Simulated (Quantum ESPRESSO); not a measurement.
**ZnS under uniaxial strain along [110]**

How do the gap, the valleys and the masses of ZnS change under stress along [110]? The cell was relaxed beforehand at this level; its volume lies 2.4 % over that of the starting entry.

Method: DFT PBE, scalar-relativistic, plane waves, PseudoDojo norm-conserving pseudopotentials, table sr-pbe-0.4.1-standard, in Quantum ESPRESSO 7.5.

The database entry behind the starting cell differs from later determinations by our own check (about 0.1 % short), so it need not match the best structure at ambient conditions.

### 1. The structure

Symmetry: F-43m, No. 216, cubic system. The conventional cell has a = 5.448 Å, b = 5.448 Å, c = 5.448 Å, α = 90.00°, β = 90.00°, γ = 90.00°. Nearest to Zn lie 4 S at 2.36 Å. Nearest to S lie 4 Zn at 2.36 Å. Farther neighbours and most contacts between anions are not listed.

### 2. Ground state

The ground state of the cell from which the strained cells are made.

Input file scf.in:

```
 &control
    calculation='scf',
    prefix='x',
    outdir='./tmp',
    pseudo_dir='./pseudo',
    tprnfor=.true.,
    tstress=.true.,
 /
 &system
    ibrav=0,
    nat=2,
    ntyp=2,
    ecutwfc=84.0,
    occupations='fixed',
    nbnd=15,
 /
 &electrons
    conv_thr=1.0d-12,
    mixing_beta=0.7,
    electron_maxstep=100,
 /
ATOMIC_SPECIES
 Zn     65.3800  Zn.upf
 S      32.0600  S.upf
CELL_PARAMETERS angstrom
     0.000000000    2.723886136    2.723886136
     2.723886136    0.000000000    2.723886136
     2.723886136    2.723886136    0.000000000
ATOMIC_POSITIONS crystal
 Zn     0.750000000   0.750000000   0.750000000
 S      0.000000000   0.000000000   0.000000000
K_POINTS automatic
 8 8 8 0 0 0
```

Started as:

```console
OMP_NUM_THREADS=1 mpirun -n 4 pw.x -nk 4 -in scf.in > scf.out
```

The log of the run:

```text
Program PWSCF v.7.5

     This program is part of the open-source Quantum ESPRESSO suite
     for quantum simulation of materials; please cite
         "P. Giannozzi et al., J. Phys.:Condens. Matter 21 395502 (2009);
         "P. Giannozzi et al., J. Phys.:Condens. Matter 29 465901 (2017);
         "P. Giannozzi et al., J. Chem. Phys. 152 154105 (2020);
     in publications or presentations arising from this work. More details at

     Message from routine setup:
[...]
Total force =     0.000000     Total SCF correction =     0.000000

     Computing stress (Cartesian axis) and pressure

          total   stress  (Ry/bohr**3)                   (kbar)     P=        0.06
   0.00000043   0.00000000  -0.00000000            0.06        0.00       -0.00
   0.00000000   0.00000043  -0.00000000            0.00        0.06       -0.00
  -0.00000000   0.00000000   0.00000043           -0.00        0.00        0.06

     Writing all to output data dir ./tmp/x.save/ :
     XML data file, charge density, pseudopotentials, collected wavefunctions

   JOB DONE.
[key lines of the parts left out:]
!    total energy              =    -440.27755124 Ry
convergence has been achieved in  11 iterations
```

Elapsed: 11 s, on 4 MPI ranks of Arm Neoverse V1, shared host; peak memory 0.08 GiB; 45 s of CPU time.

This step gave:

```yaml
free_energy: -5990.2813 eV
energy_per_atom: -2995.1406 eV
volume_per_atom: 20.21 Å³
pressure: 0.006000 GPa
gap_on_the_ground_state_mesh: 2.009 eV
```

At this level the gap is 2.01 eV on the k-mesh of the self-consistent run, which can miss the band edges.

### 3. Cell, strain +0 %

The unstrained member of the series.

scf.in: that of step 2 with these lines changed.

```diff
@@ -13,7 +13,8 @@
     ecutwfc=84.0,
-    occupations='fixed',
-    nbnd=15,
+    occupations='smearing',
+    smearing='gaussian',
+    degauss=0.001,
  /
  &electrons
-    conv_thr=1.0d-12,
+    conv_thr=1.0d-10,
     mixing_beta=0.7,
```

The log of the run:

```text
[banner, memory and clock lines left out]
Program PWSCF v.7.5

     Message from routine setup:
     using ibrav=0 with symmetry is DISCOURAGED, use correct ibrav instead

     G-vector sticks info

     bravais-lattice index     =            0
     lattice parameter (alat)  =       7.2795  a.u.
     unit-cell volume          =     272.7680 (a.u.)^3
     number of atoms/cell      =            2
     number of atomic types    =            2
[...]
Total force =     0.000000     Total SCF correction =     0.000000

     Computing stress (Cartesian axis) and pressure

          total   stress  (Ry/bohr**3)                   (kbar)     P=        0.02
   0.00000017  -0.00000000  -0.00000000            0.02       -0.00       -0.00
  -0.00000000   0.00000017  -0.00000000           -0.00        0.02       -0.00
  -0.00000000  -0.00000000   0.00000017           -0.00       -0.00        0.02

     XML data file, charge density, pseudopotentials, collected wavefunctions
[key lines of the parts left out:]
!    total energy              =    -440.27755124 Ry
the Fermi energy is     8.1787 ev
convergence has been achieved in   8 iterations
```

Run time: 9.8 s. Hardware: 4 MPI ranks; peak memory 0.08 GiB; 39 s of CPU time.

The pressure is 0.00 GPa.

The run ends at a pressure of 0.00 GPa.

### 4. Band edges, strain +0 %

The curvature is taken from levels at small steps around each extremum, in 13 directions and at two step lengths.

Input file bands.in:

```
 &control
  verbosity = 'high'
    calculation='bands',
    prefix='x',
    outdir='./tmp',
    pseudo_dir='./pseudo',
 /
 &system
  nbnd = 21
    ibrav=0,
    nat=2,
    ntyp=2,
    ecutwfc=84.0,
    occupations='smearing',
    smearing='gaussian',
    degauss=0.001,
 /
 &electrons
  diago_full_acc = .true.
  diago_thr_init = 1.0d-9
    conv_thr=1.0d-10,
    mixing_beta=0.7,
    electron_maxstep=100,
 /
ATOMIC_SPECIES
 Zn     65.3800  Zn.upf
 S      32.0600  S.upf
CELL_PARAMETERS angstrom
     0.000000000    2.723886136    2.723886136
     2.723886136    0.000000000    2.723886136
     2.723886136    2.723886136    0.000000000
ATOMIC_POSITIONS crystal
 Zn     0.750000000   0.750000000   0.750000000
 S      0.000000000   0.000000000   0.000000000
K_POINTS crystal
 106
   0.000000000  0.000000000  0.000000000 1
   0.000000000  0.003468160  0.003468160 1
   0.003468160  0.000000000  0.003468160 1
   0.003468160  0.003468160  0.000000000 1
   0.002452359  0.002452359  0.004904718 1
  -0.002452359  0.002452359  0.000000000 1
   0.002452359  0.004904718  0.002452359 1
  -0.002452359  0.000000000  0.002452359 1
      [... 98 more points cut here ...]
```

Started as:

```console
OMP_NUM_THREADS=1 mpirun -n 4 pw.x -nk 4 -in bands.in > bands.out
```

The log of the run:

```text
[banner, memory and clock lines left out]
Program PWSCF v.7.5

     Atomic positions and unit cell read from directory:
     ./tmp/x.save/

     Message from routine setup:
     using ibrav=0 with symmetry is DISCOURAGED, use correct ibrav instead

     G-vector sticks info

     bravais-lattice index     =            0
     lattice parameter (alat)  =       7.2795  a.u.
     unit-cell volume          =     272.7680 (a.u.)^3
     number of atoms/cell      =            2
     number of atomic types    =            2
     number of electrons       =        26.00
[...]
13.3522  18.5557  18.5578  18.7079  21.4312

          k = 0.0000 0.0049-0.0000 (  3527 PWs)   bands (ev):

[...]
13.3522  18.5557  18.5578  18.7079  21.4308

          k =-0.0000 0.0000 0.0049 (  3527 PWs)   bands (ev):

[...]
13.3522  18.5557  18.5578  18.7079  21.4308

     [... levels at further points cut ...]
          k = 0.0106-0.0106-0.0106 (  3527 PWs)   bands (ev):

  -117.8834 -72.0437 -72.0437 -72.0437  -6.0128   0.7117   0.7120   0.7120
     1.1787   1.1787   6.9324   6.9539   6.9539   8.9851  13.3482  13.3558
    13.3558  18.5449  18.5449  18.7222  21.4121

     XML data file, pseudopotentials, collected wavefunctions
```

The job ended after 20 s (4 MPI ranks; peak memory 0.08 GiB; 80 s of CPU time).

Principal masses from central differences at 0.008 and 0.03 1/Å; none where several bands meet, where no mass tensor could be fitted or where the gap at the point is too small for a parabola; 0.04 and 0.08 1/Å away from Γ, extrapolated to zero step, since the plane-wave count jumps with k. Band extrema:

```
      band  point  k1  k2  k3  valleys in the zone  degeneracy  E - E_VBM (eV)  direct gap there (eV)  m1 (m_e)  m2 (m_e)  m3 (m_e)  DOS mass of one valley (m_e)  conductivity mass (m_e)  non-parabolicity (1/eV)
conduction      Γ   0   0   0                    1           1           2.009                  2.009     0.167     0.167     0.167                         0.167                    0.167                        -
   valence      Γ   0   0   0                    1           3               0                  2.009         -         -         -                             -                        -                        -
```

The gap is 2.009 eV. Spin–orbit coupling, left out, would remix the top valence bands.

### 5. Cell, strain -0.5 %

The strain along the axis is imposed. The two axes across it are adjusted in a few runs until their stresses vanish, with the ions relaxed where symmetry leaves them free; the last run is shown.

The cell differs from the one that the last finished run ended in (c 3.852 → 3.833 Å; other edges change by under 0.2 %).

Input file relax.in:

```
 &control
    calculation='relax',
    prefix='x',
    outdir='./tmp',
    pseudo_dir='./pseudo',
    tprnfor=.true.,
    tstress=.true.,
    forc_conv_thr=1.5d-04,
    etot_conv_thr=1.0d-06,
    nstep=40,
 /
 &system
    ibrav=0,
    nat=2,
    ntyp=2,
    ecutwfc=84.0,
    occupations='smearing',
    smearing='gaussian',
    degauss=0.001,
 /
 &electrons
    conv_thr=1.0d-10,
    mixing_beta=0.7,
    electron_maxstep=100,
 /
 &ions
 /
ATOMIC_SPECIES
 Zn     65.3800  Zn.upf
 S      32.0600  S.upf
CELL_PARAMETERS angstrom
    -0.006758126    2.717024831    2.732025076
     2.717024831   -0.006758126    2.732025076
     2.710266705    2.710266705    0.000000000
ATOMIC_POSITIONS crystal
 Zn     0.750000000   0.750000000   0.750000000
 S      0.000000000   0.000000000   0.000000000
K_POINTS automatic
 8 8 8 0 0 0
```

Started as:

```console
OMP_NUM_THREADS=1 mpirun -n 4 pw.x -nk 4 -in relax.in > relax.out
```

The log of the run:

```text
[banner, memory and clock lines left out]
Program PWSCF v.7.5

     Message from routine setup:
     using ibrav=0 with symmetry is DISCOURAGED, use correct ibrav instead

     G-vector sticks info

     bravais-lattice index     =            0
     lattice parameter (alat)  =       7.2813  a.u.
     unit-cell volume          =     272.2048 (a.u.)^3
     number of atoms/cell      =            2
     number of atomic types    =            2
[...]
bfgs converged in   5 scf cycles and   4 bfgs steps
     (criteria: energy <  1.0E-06 Ry, force <  1.5E-04 Ry/Bohr)

     End of BFGS Geometry Optimization

     Final energy             =    -440.2775301672 Ry

     File ./tmp/x.bfgs deleted, as requested
Begin final coordinates

ATOMIC_POSITIONS (crystal)
Zn               0.7495829487        0.7495829487        0.7504170513
S                0.0004170513        0.0004170513       -0.0004170513
End final coordinates

     XML data file, charge density, pseudopotentials, collected wavefunctions
[key lines of the parts left out:]
!    total energy              =    -440.27753017 Ry
the Fermi energy is     8.2268 ev
convergence has been achieved in   5 iterations
```

Wall time 96 s (4 MPI ranks); peak memory 0.2 GiB; 6.4 min of CPU time.

No atom moved by 0.005 Å in the relaxation.

With a free strain of -0.00 % and +0.30 %, built into this cell, the stress on the free axes is gone.

### 6. Band edges, strain -0.5 %

Input file bands.in:

```
 &control
  verbosity = 'high'
    calculation='bands',
    prefix='x',
    outdir='./tmp',
    pseudo_dir='./pseudo',
 /
 &system
  nbnd = 21
    ibrav=0,
    nat=2,
    ntyp=2,
    ecutwfc=84.0,
    occupations='smearing',
    smearing='gaussian',
    degauss=0.001,
 /
 &electrons
  diago_full_acc = .true.
  diago_thr_init = 1.0d-9
    conv_thr=1.0d-10,
    mixing_beta=0.7,
    electron_maxstep=100,
 /
 ATOMIC_SPECIES
 Zn     65.3800  Zn.upf
 S      32.0600  S.upf
CELL_PARAMETERS angstrom
    -0.006758126    2.717024831    2.732025076
     2.717024831   -0.006758126    2.732025076
     2.710266705    2.710266705    0.000000000
ATOMIC_POSITIONS crystal
 Zn     0.749582949   0.749582949   0.750417051
 S      0.000417051   0.000417051  -0.000417051
K_POINTS crystal
 106
   0.000000000  0.000000000  0.000000000 1
  -0.000008605  0.003459423  0.003450819 1
   0.003459423 -0.000008605  0.003450819 1
   0.003478522  0.003478522  0.000000000 1
   0.002440097  0.002440097  0.004880195 1
  -0.002452266  0.002452266  0.000000000 1
   0.002453602  0.004905869  0.002440097 1
  -0.002465771 -0.000013505  0.002440097 1
      [... 98 more points cut here ...]
```

Started as:

```console
OMP_NUM_THREADS=1 mpirun -n 4 pw.x -nk 4 -in bands.in > bands.out
```

The log of the run:

```text
[banner, memory and clock lines left out]
Program PWSCF v.7.5

     Atomic positions and unit cell read from directory:
     ./tmp/x.save/

     Message from routine setup:
     using ibrav=0 with symmetry is DISCOURAGED, use correct ibrav instead

     G-vector sticks info

     bravais-lattice index     =            0
     lattice parameter (alat)  =       7.2813  a.u.
     unit-cell volume          =     272.2048 (a.u.)^3
     number of atoms/cell      =            2
     number of atomic types    =            2
     number of electrons       =        26.00
[...]
13.4119  18.5424  18.6316  18.7507  21.3763

          k = 0.0000 0.0049-0.0000 (  3519 PWs)   bands (ev):

[...]
13.4119  18.5424  18.6316  18.7507  21.3763

          k =-0.0000 0.0000 0.0049 (  3523 PWs)   bands (ev):

[...]
13.4125  18.5408  18.6332  18.7506  21.3769

     [... levels at further points cut ...]
          k = 0.0106-0.0106-0.0106 (  3525 PWs)   bands (ev):

  -117.8584 -72.0192 -72.0192 -72.0181  -5.9975   0.7319   0.7333   0.7364
     1.2021   1.2041   6.9525   6.9729   7.0022   9.0228  13.3470  13.3820
    13.4161  18.5303  18.6204  18.7647  21.3823

     XML data file, pseudopotentials, collected wavefunctions
```

Wall time 19 s (4 MPI ranks); peak memory 0.2 GiB.

Principal masses from central differences at 0.008 and 0.03 1/Å; none where several bands meet, where no mass tensor could be fitted or where the gap at the point is too small for a parabola; 0.04 and 0.08 1/Å away from Γ, extrapolated to zero step, since the plane-wave count jumps with k; none for the valence maximum, since another band lies close below it and the curvature changes within a few kT or between the two step lengths. Band extrema:

```
      band  point  k1  k2  k3  valleys in the zone  degeneracy  E - E_VBM (eV)  direct gap there (eV)  m1 (m_e)  m2 (m_e)  m3 (m_e)  DOS mass of one valley (m_e)  conductivity mass (m_e)  non-parabolicity (1/eV)
conduction      Γ   0   0   0                    1           1           1.998                  1.998     0.166     0.167     0.169                         0.167                    0.167                        -
   valence      Γ   0   0   0                    1           1               0                  1.998         -         -         -                             -                        -                        -
```

The gap is 1.998 eV, -11 meV against the first member of the series.

### 7. Cell, strain +0.5 %

The cell differs from the one that the last finished run ended in (c 3.833 → 3.871 Å, α 60.2 → 59.8°, β 60.2 → 59.8°; other edges change by under 0.2 %).

relax.in: that of step 5 with these lines changed.

```diff
@@ -31,5 +31,5 @@
 CELL_PARAMETERS angstrom
-    -0.006758126    2.717024831    2.732025076
-     2.717024831   -0.006758126    2.732025076
-     2.710266705    2.710266705    0.000000000
+     0.006758126    2.730747441    2.715747196
+     2.730747441    0.006758126    2.715747196
+     2.737505567    2.737505567    0.000000000
 ATOMIC_POSITIONS crystal
```

Started as:

```console
OMP_NUM_THREADS=1 mpirun -n 4 pw.x -nk 4 -in relax.in > relax.out
```

The log of the run:

```text
[banner, memory and clock lines left out]
Program PWSCF v.7.5

     Message from routine setup:
     using ibrav=0 with symmetry is DISCOURAGED, use correct ibrav instead

     G-vector sticks info

     bravais-lattice index     =            0
     lattice parameter (alat)  =       7.2779  a.u.
     unit-cell volume          =     273.3231 (a.u.)^3
     number of atoms/cell      =            2
     number of atomic types    =            2
[...]
bfgs converged in   5 scf cycles and   4 bfgs steps
     (criteria: energy <  1.0E-06 Ry, force <  1.5E-04 Ry/Bohr)

     End of BFGS Geometry Optimization

     Final energy             =    -440.2775311625 Ry

     File ./tmp/x.bfgs deleted, as requested
Begin final coordinates

ATOMIC_POSITIONS (crystal)
Zn               0.7504102422        0.7504102422        0.7495897578
S               -0.0004102422       -0.0004102422        0.0004102422
End final coordinates

     XML data file, charge density, pseudopotentials, collected wavefunctions
[key lines of the parts left out:]
!    total energy              =    -440.27753116 Ry
the Fermi energy is     8.1314 ev
convergence has been achieved in   5 iterations
```

The job ended after 97 s (4 MPI ranks; peak memory 0.2 GiB; 6.4 min of CPU time).

No atom moved by 0.005 Å in the relaxation.

With a free strain of +0.00 % and -0.30 %, built into this cell, the stress on the free axes is gone.

### 8. Band edges, strain +0.5 %

Input file bands.in:

```
 &control
  verbosity = 'high'
    calculation='bands',
    prefix='x',
    outdir='./tmp',
    pseudo_dir='./pseudo',
 /
 &system
  nbnd = 21
    ibrav=0,
    nat=2,
    ntyp=2,
    ecutwfc=84.0,
    occupations='smearing',
    smearing='gaussian',
    degauss=0.001,
 /
 &electrons
  diago_full_acc = .true.
  diago_thr_init = 1.0d-9
    conv_thr=1.0d-10,
    mixing_beta=0.7,
    electron_maxstep=100,
 /
 ATOMIC_SPECIES
 Zn     65.3800  Zn.upf
 S      32.0600  S.upf
CELL_PARAMETERS angstrom
     0.006758126    2.730747441    2.715747196
     2.730747441    0.006758126    2.715747196
     2.737505567    2.737505567    0.000000000
ATOMIC_POSITIONS crystal
 Zn     0.750410242   0.750410242   0.749589758
 S     -0.000410242  -0.000410242   0.000410242
K_POINTS crystal
 106
   0.000000000  0.000000000  0.000000000 1
   0.000008605  0.003476896  0.003485500 1
   0.003476896  0.000008605  0.003485500 1
   0.003457797  0.003457797  0.000000000 1
   0.002464621  0.002464621  0.004929242 1
  -0.002452452  0.002452452  0.000000000 1
   0.002451116  0.004903568  0.002464621 1
  -0.002438947  0.000013505  0.002464621 1
      [... 98 more points cut here ...]
```

Started as:

```console
OMP_NUM_THREADS=1 mpirun -n 4 pw.x -nk 4 -in bands.in > bands.out
```

The log of the run:

```text
[banner, memory and clock lines left out]
Program PWSCF v.7.5

     Atomic positions and unit cell read from directory:
     ./tmp/x.save/

     Message from routine setup:
     using ibrav=0 with symmetry is DISCOURAGED, use correct ibrav instead

     G-vector sticks info

     bravais-lattice index     =            0
     lattice parameter (alat)  =       7.2779  a.u.
     unit-cell volume          =     273.3231 (a.u.)^3
     number of atoms/cell      =            2
     number of atomic types    =            2
     number of electrons       =        26.00
[...]
13.3557  18.4822  18.5658  18.6713  21.3416

          k =-0.0000 0.0049 0.0000 (  3543 PWs)   bands (ev):

[...]
13.3557  18.4822  18.5658  18.6713  21.3416

          k =-0.0000 0.0000 0.0049 (  3543 PWs)   bands (ev):

[...]
13.3563  18.4838  18.5642  18.6714  21.3412

     [... levels at further points cut ...]
          k = 0.0106-0.0106-0.0106 (  3547 PWs)   bands (ev):

  -117.9078 -72.0687 -72.0676 -72.0676  -6.0277   0.6885   0.6908   0.6924
     1.1540   1.1559   6.9068   6.9114   6.9358   8.9472  13.2975  13.3261
    13.3551  18.4708  18.5540  18.6851  21.3520

     XML data file, pseudopotentials, collected wavefunctions
```

Run time: 20 s. Hardware: 4 MPI ranks; peak memory 0.2 GiB.

Principal masses from central differences at 0.008 and 0.03 1/Å; none where several bands meet, where no mass tensor could be fitted or where the gap at the point is too small for a parabola; 0.04 and 0.08 1/Å away from Γ, extrapolated to zero step, since the plane-wave count jumps with k; none for the valence maximum, since another band lies close below it and the curvature changes within a few kT or between the two step lengths. Band extrema:

```
      band  point  k1  k2  k3  valleys in the zone  degeneracy  E - E_VBM (eV)  direct gap there (eV)  m1 (m_e)  m2 (m_e)  m3 (m_e)  DOS mass of one valley (m_e)  conductivity mass (m_e)  non-parabolicity (1/eV)
conduction      Γ   0   0   0                    1           1           1.987                  1.987     0.165     0.166     0.168                         0.166                    0.166                        -
   valence      Γ   0   0   0                    1           1               0                  1.987         -         -         -                             -                        -                        -
```

The gap is 1.987 eV, -22 meV against the first member of the series.

(Part 1 of 3 ends here.)

[Launcher and loader lines and one remark on files are left out of these logs.]

[Logs are printed without paths, hosts, clocks, repeated set-up lines and the standing remarks that a program may print on its own settings, such as how far it seeks lower states.]

[Hosts, paths, dates, database ids (printed as entryN), source tags and the programs' standing remarks are cut or masked in the printed files.]
